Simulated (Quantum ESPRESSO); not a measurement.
# Grüneisen parameters and expansion of PbSe (Fm-3m), part 4 of 7

Aim: how the vibrations of PbSe shift with volume, and the expansion that follows.

Experimental results on record:
- heat capacity C_P per formula unit 50 J/mol/K near room temperature (given in “The role of ionized impurity scattering on the thermoelectric performances of rock salt AgPbmSnSe2+m”, 2016, arxiv:1604.03822)

Quantum ESPRESSO 7.5; DFT PBE, scalar-relativistic, plane waves, GBRV ultrasoft pseudopotentials.

So far. Step 3 (Relaxation): After the last step pw.x solved the final cell once more on a basis chosen for it, which moves the energy without moving the atoms. Step 4 (Ground state at this cell): On a basis chosen for the relaxed cell the pressure is -0.004 GPa, small enough for phonons.

### Step 5. A displaced supercell

One atom (for the harmonic constants) or a pair of atoms (for the cubic ones) is moved by a few hundredths of an ångström; the forces on all atoms give a column of force constants. The threshold is tight because the forces are small.

System of this step: PbSe. The structure is orthorhombic, space group Imm2 (No. 44). Conventional cell: a = 8.787 Å, b = 12.426 Å, c = 8.787 Å, α = 90.00°, β = 90.00°, γ = 90.00°. Pb has 6 Se at 3.09 to 3.12 Å nearest. Pb has 6 Se at 3.11 Å nearest. Nearest to Pb lie 6 Se at 3.11 Å. Nearest to Se lie 6 Pb at 3.11 Å. Farther neighbours and most contacts between anions are not listed.

The input, disp-00001.in:

```
&control
   calculation = 'scf'
   prefix = 'x'
   outdir = './tmp'
   pseudo_dir = './pseudo'
   tprnfor = .true.
   disk_io = 'none'
/
&system
   ibrav = 0
   nat = 16
   ntyp = 2
   ecutwfc = 40.0
   ecutrho = 240.0
   occupations = 'smearing'
   smearing = 'gaussian'
   degauss = 0.002
/
&electrons
   conv_thr = 1.0d-11
   mixing_beta = 0.7
   electron_maxstep = 100
/
ATOMIC_SPECIES
 Pb    207.2000  Pb.upf
 Se     78.9710  Se.upf
CELL_PARAMETERS angstrom
     0.000000000    6.213239104    6.213239104
     6.213239104    0.000000000    6.213239104
     6.213239104    6.213239104    0.000000000
ATOMIC_POSITIONS crystal
 Pb     0.002276129   0.000000000   0.000000000
 Pb     0.500000000   0.000000000   0.000000000
 Pb     0.000000000   0.500000000   0.000000000
 Pb     0.500000000   0.500000000   0.000000000
 Pb     0.000000000   0.000000000   0.500000000
 Pb     0.500000000   0.000000000   0.500000000
 Pb     0.000000000   0.500000000   0.500000000
 Pb     0.500000000   0.500000000   0.500000000
 Se     0.250000000   0.250000000   0.250000000
 Se     0.750000000   0.250000000   0.250000000
 Se     0.250000000   0.750000000   0.250000000
 Se     0.750000000   0.750000000   0.250000000
 Se     0.250000000   0.250000000   0.750000000
 Se     0.750000000   0.250000000   0.750000000
 Se     0.250000000   0.750000000   0.750000000
 Se     0.750000000   0.750000000   0.750000000
K_POINTS automatic
 4 4 4 0 0 0
```

Run with:

```sh
$ OMP_NUM_THREADS=1 mpirun -n 2 pw.x -nk 2 -in disp-00001.in > disp-00001.out
```

The log of the run:

```text
[banner, memory and clock lines left out]
Program PWSCF v.7.5

     Message from routine setup:
     using ibrav=0 with symmetry is DISCOURAGED, use correct ibrav instead

     G-vector sticks info

     bravais-lattice index     =            0
     lattice parameter (alat)  =      16.6047  a.u.
     unit-cell volume          =    3237.2840 (a.u.)^3
     number of atoms/cell      =           16
     number of atomic types    =            2
     number of electrons       =       160.00
     number of Kohn-Sham states=           96
     kinetic-energy cutoff     =      40.0000  Ry
     charge density cutoff     =     240.0000  Ry
     scf convergence threshold =      1.0E-11
     mixing beta               =       0.7000
     number of iterations used =            8  plain     mixing
     Exchange-correlation= SLA  PW   PBE  PBE
                           (   1   4   3   4   0   0   0)

     celldm(1)=  16.604734  celldm(2)=   0.000000  celldm(3)=   0.000000
     celldm(4)=   0.000000  celldm(5)=   0.000000  celldm(6)=   0.000000

     crystal axes: (cart. coord. in units of alat)
               a(1) = (   0.000000   0.707107   0.707107 )
               a(2) = (   0.707107   0.000000   0.707107 )
               a(3) = (   0.707107   0.707107   0.000000 )

     reciprocal axes: (cart. coord. in units 2 pi/alat)
               b(1) = ( -0.707107  0.707107  0.707107 )
               b(2) = (  0.707107 -0.707107  0.707107 )
               b(3) = (  0.707107  0.707107 -0.707107 )

     PseudoPot. # 1 for Pb read from file:
     ./pseudo/Pb.upf
     Pseudo is Ultrasoft + core correction, Zval = 14.0
     Using radial grid of  899 points,  6 beta functions with:
                l(1) =   0
                l(2) =   0
                l(3) =   1
                l(4) =   1
                l(5) =   2
                l(6) =   2
     Q(r) pseudized with  6 coefficients,  rinner =    1.000   1.000   1.000
                                                       1.000   1.000

     PseudoPot. # 2 for Se read from file:
     ./pseudo/Se.upf
     Pseudo is Ultrasoft + core correction, Zval =  6.0
     Using radial grid of  877 points,  6 beta functions with:
                l(1) =   0
                l(2) =   0
                l(3) =   1
                l(4) =   1
                l(5) =   2
                l(6) =   2
     Q(r) pseudized with  8 coefficients,  rinner =    1.300   1.300   1.300
                                                       1.300   1.300

     atomic species   valence    mass     pseudopotential
     Pb               14.00   207.20000     Pb( 1.00)
     Se                6.00    78.97100     Se( 1.00)

      4 Sym. Ops. (no inversion) found

   Cartesian axes

     site n.     atom                  positions (alat units)
         1        Pb     tau(   1) = (   0.0000000   0.0016095   0.0016095  )
         2        Pb     tau(   2) = (   0.0000000   0.3535534   0.3535534  )
         3        Pb     tau(   3) = (   0.3535534   0.0000000   0.3535534  )
         4        Pb     tau(   4) = (   0.3535534   0.3535534   0.7071068  )
         5        Pb     tau(   5) = (   0.3535534   0.3535534   0.0000000  )
         6        Pb     tau(   6) = (   0.3535534   0.7071068   0.3535534  )
         7        Pb     tau(   7) = (   0.7071068   0.3535534   0.3535534  )
         8        Pb     tau(   8) = (   0.7071068   0.7071068   0.7071068  )
         9        Se     tau(   9) = (   0.3535534   0.3535534   0.3535534  )
        10        Se     tau(  10) = (   0.3535534   0.7071068   0.7071068  )
        11        Se     tau(  11) = (   0.7071068   0.3535534   0.7071068  )
        12        Se     tau(  12) = (   0.7071068   0.7071068   1.0606602  )
        13        Se     tau(  13) = (   0.7071068   0.7071068   0.3535534  )
        14        Se     tau(  14) = (   0.7071068   1.0606602   0.7071068  )
        15        Se     tau(  15) = (   1.0606602   0.7071068   0.7071068  )
        16        Se     tau(  16) = (   1.0606602   1.0606602   1.0606602  )

     number of k points=    18  Gaussian smearing, width (Ry)=  0.0020
                       cart. coord. in units 2pi/alat
        k(    1) = (   0.0000000   0.0000000   0.0000000), wk =   0.0312500
        k(    2) = (   0.1767767   0.1767767  -0.1767767), wk =   0.1250000
        k(    3) = (  -0.3535534  -0.3535534   0.3535534), wk =   0.0625000
        k(    4) = (   0.3535534   0.0000000   0.0000000), wk =   0.0625000
        k(    5) = (  -0.1767767  -0.5303301   0.5303301), wk =   0.1250000
        k(    6) = (   0.0000000  -0.3535534   0.3535534), wk =   0.0625000
        k(    7) = (  -0.7071068   0.0000000   0.0000000), wk =   0.0312500
        k(    8) = (  -0.7071068   0.3535534   0.0000000), wk =   0.1250000
        k(    9) = (   0.1767767   0.1767767   0.1767767), wk =   0.1250000
        k(   10) = (  -0.3535534  -0.3535534  -0.3535534), wk =   0.0625000
        k(   11) = (   0.0000000   0.3535534   0.0000000), wk =   0.1250000
        k(   12) = (  -0.5303301  -0.1767767  -0.5303301), wk =   0.2500000
        k(   13) = (   0.5303301   0.1767767  -0.5303301), wk =   0.2500000
        k(   14) = (   0.1767767   0.5303301   0.5303301), wk =   0.1250000
        k(   15) = (  -0.3535534   0.0000000  -0.3535534), wk =   0.2500000
        k(   16) = (   0.0000000   0.3535534   0.3535534), wk =   0.0625000
        k(   17) = (   0.0000000  -0.7071068   0.0000000), wk =   0.0625000
        k(   18) = (   0.3535534  -0.7071068  -0.0000000), wk =   0.0625000

     Dense  grid:   203305 G-vectors     FFT dimensions: (  81,  81,  81)

     Smooth grid:   110659 G-vectors     FFT dimensions: (  72,  72,  72)

     Check: negative core charge=   -0.000003

     Initial potential from superposition of free atoms

     starting charge     159.9806, renormalised to     160.0000

     negative rho (up, down):  1.280E-01 0.000E+00
     Starting wfcs are  104 randomized atomic wfcs

     per-process dynamical memory:   358.8 Mb

     Self-consistent Calculation

     iteration #  1     ecut=    40.00 Ry     beta= 0.70
     Davidson diagonalization with overlap
     ethr =  1.00E-02,  avg # of iterations =  2.1

     Threshold (ethr) on eigenvalues was too large:
     Diagonalizing with lowered threshold

     Davidson diagonalization with overlap
     ethr =  4.45E-04,  avg # of iterations =  1.9

     negative rho (up, down):  1.193E-01 0.000E+00

     total energy              =   -1662.45338767 Ry
     estimated scf accuracy    <       0.69305162 Ry

     iteration #  2     ecut=    40.00 Ry     beta= 0.70
     Davidson diagonalization with overlap
[...]
negative rho (up, down):  1.237E-01 0.000E+00

     total energy              =   -1662.74132841 Ry
     estimated scf accuracy    <       0.00001188 Ry

     iteration #  7     ecut=    40.00 Ry     beta= 0.70
     Davidson diagonalization with overlap
     ethr =  7.42E-09,  avg # of iterations =  8.5

     negative rho (up, down):  1.239E-01 0.000E+00

     total energy              =   -1662.74134883 Ry
     estimated scf accuracy    <       0.00000159 Ry

     iteration #  8     ecut=    40.00 Ry     beta= 0.70
     Davidson diagonalization with overlap
     ethr =  9.94E-10,  avg # of iterations =  7.3

     negative rho (up, down):  1.238E-01 0.000E+00

     total energy              =   -1662.74134974 Ry
     estimated scf accuracy    <       0.00000101 Ry

     iteration #  9     ecut=    40.00 Ry     beta= 0.70
     Davidson diagonalization with overlap
     ethr =  6.34E-10,  avg # of iterations =  2.6

     negative rho (up, down):  1.238E-01 0.000E+00

     total energy              =   -1662.74134990 Ry
     estimated scf accuracy    <       0.00000003 Ry

     iteration # 10     ecut=    40.00 Ry     beta= 0.70
     Davidson diagonalization with overlap
     ethr =  1.92E-11,  avg # of iterations =  9.5

     negative rho (up, down):  1.238E-01 0.000E+00

     total energy              =   -1662.74134993 Ry
     estimated scf accuracy    <       0.00000001 Ry

     iteration # 11     ecut=    40.00 Ry     beta= 0.70
     Davidson diagonalization with overlap
     ethr =  7.74E-12,  avg # of iterations =  3.8

     negative rho (up, down):  1.238E-01 0.000E+00

     total energy              =   -1662.74134993 Ry
     estimated scf accuracy    <          2.0E-09 Ry

     iteration # 12     ecut=    40.00 Ry     beta= 0.70
     Davidson diagonalization with overlap
     ethr =  1.25E-12,  avg # of iterations =  7.6

     negative rho (up, down):  1.238E-01 0.000E+00

     total energy              =   -1662.74134994 Ry
     estimated scf accuracy    <          1.5E-10 Ry

     iteration # 13     ecut=    40.00 Ry     beta= 0.70
     Davidson diagonalization with overlap
     ethr =  1.00E-13,  avg # of iterations =  7.1

     negative rho (up, down):  1.238E-01 0.000E+00

     total energy              =   -1662.74134994 Ry
     estimated scf accuracy    <          5.8E-11 Ry

     iteration # 14     ecut=    40.00 Ry     beta= 0.70
     Davidson diagonalization with overlap
     ethr =  1.00E-13,  avg # of iterations =  2.0

     negative rho (up, down):  1.238E-01 0.000E+00

     End of self-consistent calculation

          k = 0.0000 0.0000 0.0000 ( 13803 PWs)   bands (ev):

    -9.3517  -9.3517  -9.3516  -9.2749  -9.2749  -9.2749  -9.2735  -9.2735
    -9.2734  -9.2734  -9.2734  -9.2734  -9.2734  -9.2734  -9.2602  -9.2602
    -9.2602  -9.2570  -9.2570  -9.2570  -9.2570  -9.2523  -9.2523  -9.2364
    -9.2364  -9.2364  -9.2312  -9.2312  -9.2312  -9.2311  -9.2311  -9.2311
    -9.2311  -9.2311  -9.2229  -9.2229  -9.2229  -9.2229  -9.2229  -9.2228
    -5.7104  -4.7483  -4.7482  -4.7479  -4.7478  -4.4403  -4.4402  -4.4401
    -1.0478  -1.0477  -1.0477  -1.0476   0.1983   0.1983   0.1984   1.1376
     2.9012   2.9012   2.9013   4.5573   4.5574   4.5574   4.5575   4.5576
     4.5577   5.8370   5.8374   5.8375   6.2166   6.2166   6.2167   6.2167
     6.2167   6.2167   6.2169   6.2170   7.4809   7.4809   7.4810   7.4811
     7.9149   7.9150   7.9150   7.9151   9.3027   9.3027   9.3027   9.3027
     9.3028   9.3029   9.3030   9.3031  11.4027  11.4027  11.4030  12.1235

          k = 0.1768 0.1768-0.1768 ( 13851 PWs)   bands (ev):

    -9.3393  -9.3392  -9.3391  -9.2828  -9.2827  -9.2826  -9.2708  -9.2707
    -9.2707  -9.2706  -9.2706  -9.2677  -9.2676  -9.2676  -9.2596  -9.2588
    -9.2588  -9.2574  -9.2551  -9.2550  -9.2550  -9.2526  -9.2526  -9.2409
    -9.2408  -9.2408  -9.2371  -9.2371  -9.2370  -9.2351  -9.2351  -9.2304
[...]
k =-0.3536-0.3536 0.3536 ( 13798 PWs)   bands (ev):

[...]
k = 0.3536 0.0000 0.0000 ( 13848 PWs)   bands (ev):

[...]
k =-0.1768-0.5303 0.5303 ( 13845 PWs)   bands (ev):

[...]
k = 0.0000-0.3536 0.3536 ( 13829 PWs)   bands (ev):

[...]
k =-0.7071 0.0000 0.0000 ( 13888 PWs)   bands (ev):

[...]
k =-0.7071 0.3536 0.0000 ( 13808 PWs)   bands (ev):

[...]
k = 0.1768 0.1768 0.1768 ( 13851 PWs)   bands (ev):

[...]
k =-0.3536-0.3536-0.3536 ( 13798 PWs)   bands (ev):

[...]
k = 0.0000 0.3536 0.0000 ( 13848 PWs)   bands (ev):

[...]
k =-0.5303-0.1768-0.5303 ( 13845 PWs)   bands (ev):

[...]
k = 0.5303 0.1768-0.5303 ( 13845 PWs)   bands (ev):

[...]
k = 0.1768 0.5303 0.5303 ( 13845 PWs)   bands (ev):

[...]
k =-0.3536 0.0000-0.3536 ( 13829 PWs)   bands (ev):

[...]
k = 0.0000 0.3536 0.3536 ( 13829 PWs)   bands (ev):

[...]
k = 0.0000-0.7071 0.0000 ( 13888 PWs)   bands (ev):

[...]
k = 0.3536-0.7071-0.0000 ( 13808 PWs)   bands (ev):

[...]
-9.2375  -9.2374  -9.2374  -9.2373  -9.2291  -9.2291  -9.2290  -9.2290
    -5.0655  -5.0619  -5.0527  -5.0492  -4.5250  -4.5242  -4.5139  -4.5131
    -0.5411  -0.5408  -0.5402  -0.5400  -0.1241  -0.1236  -0.1230  -0.1224
     3.7969   3.8010   3.8021   3.8064   4.5396   4.5431   4.5480   4.5515
     4.8707   4.8741   4.8752   4.8789   5.7392   5.7408   5.7440   5.7457
     6.3993   6.4002   6.4039   6.4048   6.7532   6.7535   6.7546   6.7549
     9.2370   9.2376   9.2388   9.2395   9.4707   9.4732   9.4750   9.4776
    10.6391  10.6407  10.6409  10.6427  11.4652  11.4661  11.4709  11.4712

     the Fermi energy is     7.7509 ev

!    total energy              =   -1662.74134994 Ry
     estimated scf accuracy    <          7.9E-12 Ry
     smearing contrib. (-TS)   =      -0.00000000 Ry
     internal energy E=F+TS    =   -1662.74134994 Ry

     The total energy is F=E-TS. E is the sum of the following terms:
     one-electron contribution =    -336.84466651 Ry
     hartree contribution      =     268.07708205 Ry
     xc contribution           =    -744.49002473 Ry
     ewald contribution        =    -849.48374075 Ry

     convergence has been achieved in  14 iterations

     negative rho (up, down):  1.238E-01 0.000E+00

     Forces acting on atoms (cartesian axes, Ry/au):

     atom    1 type  1   force =     0.00000000   -0.00119816   -0.00119816
     atom    2 type  1   force =    -0.00000000    0.00055198    0.00055198
     atom    3 type  1   force =     0.00046916    0.00000632    0.00008281
     atom    4 type  1   force =    -0.00046916    0.00008281    0.00000632
     atom    5 type  1   force =     0.00046916    0.00008281    0.00000632
     atom    6 type  1   force =    -0.00046916    0.00000632    0.00008281
     atom    7 type  1   force =     0.00000000   -0.00038631   -0.00038631
     atom    8 type  1   force =    -0.00000000    0.00077994    0.00077994
     atom    9 type  2   force =    -0.00000018   -0.00002923   -0.00002923
     atom   10 type  2   force =    -0.00000010    0.00001430    0.00001430
     atom   11 type  2   force =    -0.00000000    0.00005963    0.00001520
     atom   12 type  2   force =     0.00000000    0.00001331    0.00001601
     atom   13 type  2   force =    -0.00000000    0.00001520    0.00005963
     atom   14 type  2   force =     0.00000000    0.00001601    0.00001331
     atom   15 type  2   force =     0.00000010    0.00001430    0.00001430
     atom   16 type  2   force =     0.00000018   -0.00002923   -0.00002923

     Total force =     0.002432     Total SCF correction =     0.000006
     Message from routine punch:
     Nothing written, as per user request (disk_io='none')
```

The job ended after 14 min (2 MPI ranks of Arm Neoverse V1, shared host; 28 min of CPU time).

This step gave:

* gap on the k-mesh: 0.4338 eV

At this level the gap is 0.43 eV on the k-mesh of the self-consistent run, which can miss the band edges.

### Step 6. Forces on a displaced cell

One atom (for the harmonic constants) or a pair of atoms (for the cubic ones) is moved by a few hundredths of an ångström; the forces on all atoms give a column of force constants. The threshold is tight because the forces are small.

disp-00002.in, as its differences from disp-00001.in of step 5:

```diff
@@ -31,3 +31,3 @@
 ATOMIC_POSITIONS crystal
- Pb     0.002276129   0.000000000   0.000000000
+ Pb     0.000000000   0.000000000   0.000000000
  Pb     0.500000000   0.000000000   0.000000000
@@ -39,3 +39,3 @@
  Pb     0.500000000   0.500000000   0.500000000
- Se     0.250000000   0.250000000   0.250000000
+ Se     0.252276129   0.250000000   0.250000000
  Se     0.750000000   0.250000000   0.250000000
```

Run with:

```sh
$ OMP_NUM_THREADS=1 mpirun -n 2 pw.x -nk 2 -in disp-00002.in > disp-00002.out
```

The log of the run:

```text
[banner, memory and clock lines left out]
Program PWSCF v.7.5

     Message from routine setup:
     using ibrav=0 with symmetry is DISCOURAGED, use correct ibrav instead

     G-vector sticks info

     bravais-lattice index     =            0
     lattice parameter (alat)  =      16.6047  a.u.
     unit-cell volume          =    3237.2840 (a.u.)^3
     number of atoms/cell      =           16
     number of atomic types    =            2
[...]
atom    2 type  1   force =    -0.00000115    0.00001396    0.00001396
     atom    3 type  1   force =    -0.00000000    0.00001704    0.00001496
[...]
atom   15 type  2   force =     0.00000000   -0.00004002   -0.00004002
     atom   16 type  2   force =    -0.00000000    0.00092020    0.00092020

     Total force =     0.002548     Total SCF correction =     0.000004
     Message from routine punch:
     Nothing written, as per user request (disk_io='none')
[key lines of the parts left out:]
!    total energy              =   -1662.74134149 Ry
the Fermi energy is     7.7507 ev
convergence has been achieved in  15 iterations
```

Elapsed: 15 min, on 2 MPI ranks.

(Part 4 of 7 ends here.)

[Logs are printed without paths, hosts, clocks, repeated set-up lines and the standing remarks that a program may print on its own settings, such as how far it seeks lower states.]

[Hosts, paths, dates, database ids (printed as entryN), source tags and the programs' standing remarks are cut or masked in the printed files.]

[A step with changed settings may run another functional than the one named; its input shows which.]

[Pressures of single members of a volume series are the stress at the run's cutoff; with an incomplete basis they can lie off −dE/dV of the same runs, and they are not shown converged.]
